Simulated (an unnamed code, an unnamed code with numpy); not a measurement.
# LuCuS2: band edges against volume, part 4 of 4

Wanted: the band edges of LuCuS2 over a range of volumes. The cell was relaxed beforehand at this level; its volume lies 2.8 % under that of the starting entry.

unnamed code; DFT PBEsol, scalar-relativistic, plane waves, PAW.

So far, gap (eV): step 5 (effective masses, V/V0 1.06) 1.33; step 8 (V/V0 1.03) 1.26; step 11 (V/V0 0.97) 1.10; step 14 (V/V0 0.94) 1.01; step 17 (V/V0 0.9) 0.878.

### 18. Another volume, V/V0 0.85

The next volume of the series.

The cell differs from the one that the last finished run ended in (a 3.666 → 3.599 Å, b 3.666 → 3.599 Å, c 5.789 → 5.673 Å).

File input.yaml:

```yaml
crystal:
  lattice:
    - [3.5987684225, 0.0, 0.0]
    - [-1.7993842113, 3.1166248762, 0.0]
    - [0.0, 0.0, 5.6734075391]
  atoms:
    - { symbol: Lu, position: [0.3333333333, 0.6666666667, 0.0052906741] }
    - { symbol: Cu, position: [0.6666666667, 0.3333333333, 0.3924733509] }
    - { symbol: S, position: [0.6666666667, 0.3333333333, 0.7708199784] }
    - { symbol: S, position: [0.0, 0.0, 0.2744169966] }
kpoints:
  mp_grid: { grid: [9, 9, 6] }
hamiltonian:
  xc: pbesol
scf:
  occupations: { method: gaussian, width: 0.02 }
output:
  forces: true
  stress: true
  eigenvalues: true
relax:
  adjacent_minimum: "off"
  f_tol: 0.001
  max_steps: 60
  cell: { stress_tol: 0.02, fix: [volume] }
```

Command:

```sh
dft run input.yaml --threads 4 --pin off --max-ram 8192MiB --backend cpu --events-out ev --progress --plain --runs-dir out
```

Numbers of over 12 decimals in the logs are rounded to 6 here.

What it wrote:

```text
[...]
Crystal: 4 atoms, lattice volume = 63.633 Å³
Basis set: ecut = 420 eV, 1231 PW (Γ), exchange–correlation on 50×50×80 points (8 copies of the dense FFT grid, shifted against one another)
Bands: 34, of which v1, the nominal top of the filled ones, is band 28 counted from 1 (27 counted from 0)
Symmetry: 6 space group operations
[...]
k-points: 62 of 486 (time reversal used)
[...]
cell:  # Å, volume = 63.6330 Å³
    - [3.595432, 2.8840803005293877e-11, 0]
    - [-1.797716, 3.113736, 1.0701793982107318e-19]
    - [0, 1.9481214798462826e-19, 5.683941]
  atoms:
    - { symbol: Lu, position: [0.333333, 0.666667, 0.00884004] }
    - { symbol: Cu, position: [0.666667, 0.333333, 0.388523] }
    - { symbol: S, position: [0.666667, 0.333333, 0.764298] }
    - { symbol: S, position: [-3.214829103787585e-17, -1.803728938087624e-17, 0.281341] }
[key lines of the parts left out:]
SCF converged after 7 iterations
Free energy (F): -22974.961835 eV
Fermi energy:    14.504428 eV
P = ⅓ Tr σ = 21.0097 GPa (210.097 kbar)
```

Elapsed: 23 s, on 4 threads of Arm Neoverse V2, shared host; peak memory 0.46 GiB; 89 s of CPU time.

The relaxation ends with a largest force component of 6.7e-4 eV/Å.

### 19. Band mesh and path, band mesh 18×18×8, V/V0 0.85

File input.yaml:

```yaml
crystal:
  lattice:
    - [3.5954323608, 0.0, 0.0]
    - [-1.7977161804, 3.113735762, 0.0]
    - [0.0, 0.0, 5.6839406915]
  atoms:
    - { symbol: Lu, position: [0.3333333333, 0.6666666667, 0.0088400413] }
    - { symbol: Cu, position: [0.6666666667, 0.3333333333, 0.3885227976] }
    - { symbol: S, position: [0.6666666667, 0.3333333333, 0.7642975017] }
    - { symbol: S, position: [0.0, 0.0, 0.2813406594] }
kpoints:
  mp_grid: { grid: [9, 9, 6] }
  band_path:
    path:
      - [[0.0, 0.0, 0.0], [0.5, 0.0, 0.0], [0.33333333, 0.33333333, 0.0], [0.0, 0.0, 0.0], [0.0, 0.0, 0.5], [0.5, 0.0, 0.5], [0.33333333, 0.33333333, 0.5], [0.0, 0.0, 0.5]]
      - [[0.5, 0.0, 0.5], [0.5, 0.0, 0.0]]
      - [[0.33333333, 0.33333333, 0.5], [0.33333333, 0.33333333, 0.0]]
    npoints: 8
hamiltonian:
  xc: pbesol
scf:
  occupations: { method: gaussian, width: 0.01 }
  n_extra_bands: 10
output:
  eigenvalues: true
  boltztrap: { nscf_kmesh: [18, 18, 8] }
checkpoint:
  read: start.run
  write: ck
  compress: false
  write_wavefunctions: false
  write_every: 100000
```

What it wrote:

```text
[...]
Crystal: 4 atoms, lattice volume = 63.633 Å³
Basis set: ecut = 420 eV, 1231 PW (Γ)
Bands: 38, of which v1, the nominal top of the filled ones, is band 28 counted from 1 (27 counted from 0)
Symmetry: 6 space group operations
[...]
k-points: 62 of 486 (time reversal used)
[...]
--- Band table (eV; the first three rows and the last of 62) ---
  k-point 0: bands = [... 24 lower, 11.4938, 13.8741, 14.1365, 14.1365, 16.0651, 16.5155, 16.5155, 16.9770, ... 6 higher]
  k-point 1: bands = [... 24 lower, 11.5891, 13.4160, 13.9564, 13.9564, 16.0923, 16.4590, 16.4590, 17.3953, ... 6 higher]
  k-point 2: bands = [... 24 lower, 11.8123, 12.6594, 13.5841, 13.5841, 16.1008, 16.3697, 16.3697, 17.9786, ... 6 higher]
  k-point 61: bands = [... 24 lower, 11.0089, 11.6426, 11.8968, 12.0853, 16.5678, 17.5753, 17.7062, 19.8781, ... 6 higher]
[key lines of the parts left out:]
SCF converged after 2 iterations
Free energy (F): -22974.961848 eV
Fermi energy:    14.504656 eV
```

Run time: 15 s. Hardware: 4 threads; peak memory 0.56 GiB; 59 s of CPU time.

### 20. Effective masses, V/V0 0.85

input.yaml, the sections that differ from step 19:

```yaml
kpoints:
  mp_grid: { grid: [9, 9, 6] }
output:
  eigenvalues: true
  eigenstates:
    kpoints:
      - [0.0, -0.5, -0.5]
      - [0.004577847, -0.502288923, -0.5]
      - [0.0, -0.496035468, -0.5]
      - [0.0, -0.5, -0.492762982]
      - [0.003237026, -0.498815166, -0.5]
      - [0.003237026, -0.50442186, -0.5]
      - [0.003237026, -0.501618513, -0.494882655]
      - [0.003237026, -0.501618513, -0.505117345]
      [... 98 more points cut here ...]
# crystal, hamiltonian, scf, checkpoint: as in step 19
```

What it wrote:

```text
[...]
Crystal: 4 atoms, lattice volume = 63.633 Å³
Basis set: ecut = 420 eV, 1231 PW (Γ)
Bands: 38, of which v1, the nominal top of the filled ones, is band 28 counted from 1 (27 counted from 0)
Symmetry: 6 space group operations
[...]
k-points: 62 of 486 (time reversal used)
[...]
--- Band table (eV; the first three rows and the last of 62) ---
  k-point 0: bands = [... 24 lower, 11.4938, 13.8741, 14.1365, 14.1365, 16.0651, 16.5155, 16.5155, 16.9770, ... 6 higher]
  k-point 1: bands = [... 24 lower, 11.5891, 13.4160, 13.9564, 13.9564, 16.0923, 16.4590, 16.4590, 17.3953, ... 6 higher]
  k-point 2: bands = [... 24 lower, 11.8123, 12.6594, 13.5841, 13.5841, 16.1008, 16.3697, 16.3697, 17.9786, ... 6 higher]
  k-point 61: bands = [... 24 lower, 11.0089, 11.6426, 11.8968, 12.0853, 16.5678, 17.5753, 17.7062, 19.8781, ... 6 higher]
[key lines of the parts left out:]
SCF converged after 2 iterations
Free energy (F): -22974.961848 eV
Fermi energy:    14.504656 eV
```

The job ended after 7.6 s (4 threads; peak memory 0.43 GiB; 29 s of CPU time).

Principal masses from central differences at 0.008 and 0.03 1/Å; none where several bands meet, where no mass tensor could be fitted or where the gap at the point is too small for a parabola. Band extrema:

| band | point | k1 | k2 | k3 | valleys in the zone | degeneracy | E - E_VBM (eV) | direct gap there (eV) | m1 (m_e) | m2 (m_e) | m3 (m_e) | DOS mass of one valley (m_e) | conductivity mass (m_e) | non-parabolicity (1/eV) |
| --- | --- | --- | --- | --- | --- | --- | --- | --- | --- | --- | --- | --- | --- | --- |
| conduction | L | 0 | -0.5 | -0.5 | 3 | 1 | 0.6841 | 1.764 | 0.282 | 0.309 | 2.49 | 0.601 | 0.418 | - |
| valence | Γ | 0 | 0 | 0 | 1 | 2 | 0 | 1.929 | - | - | - | - | - | - |

At V/V0 = 0.85 the gap is 0.68 eV, from Γ to L, against 0.88 eV (Γ to L) at 0.9.

### 21. The series

This step: DFT PBEsol, scalar-relativistic, plane waves, PAW (unnamed code with numpy post-processing).

Series, by row:

| V/V0 | pressure (GPa) | gap (eV) | VBM | CBM | electron conductivity mass (m_e) | hole conductivity mass (m_e) |
| --- | --- | --- | --- | --- | --- | --- |
| 1.06 | -4.56 | 1.331 | Γ | L | 0.703 | 0.72 |
| 1.03 | -2.47 | 1.262 | Γ | L | 0.654 | 0.657 |
| 0.97 | 2.92 | 1.104 | Γ | L | 0.569 | 0.547 |
| 0.94 | 6.37 | 1.013 | Γ | L | 0.527 | 0.488 |
| 0.9 | 11.98 | 0.8776 | Γ | L | 0.476 | 0.434 |
| 0.85 | 21.01 | 0.6841 | Γ | L | 0.418 | 0.376 |

Table of gap by pressure:

| pressure (GPa) | gap (eV) |
| --- | --- |
| -4.6 | 1.33 |
| -2.5 | 1.26 |
| 2.9 | 1.10 |
| 6.4 | 1.01 |
| 12.0 | 0.878 |
| 21.0 | 0.684 |

### 22. What came out

- V/V0, first and last: 1.06 and 0.85
- pressure (GPa), first and last: -4.56 and 21.01
- gap (eV), first and last: 1.331 and 0.6841
- electron conductivity mass (m_e), first and last: 0.703 and 0.418
- hole conductivity mass (m_e), first and last: 0.72 and 0.376

**Reading.** A parabola through the 4 points from -4.6 to 6.4 GPa with the conduction minimum at L gives a gap of 1.19 eV and a slope of -30 meV/GPa at zero pressure. The gap narrows with pressure over the whole range. A real crystal may change phase within this range. Semilocal functionals usually give gaps that are too small, and light masses that are too light along with them. Spin–orbit coupling is left out, which can shift and split bands of the heavier elements.

[Launcher and loader lines and one remark on files are left out of these logs.]

[Logs are printed without paths, hosts, clocks, repeated set-up lines and the standing remarks that a program may print on its own settings, such as how far it seeks lower states.]

[Hosts, paths, dates, database ids (printed as entryN), source tags and the programs' standing remarks are cut or masked in the printed files.]
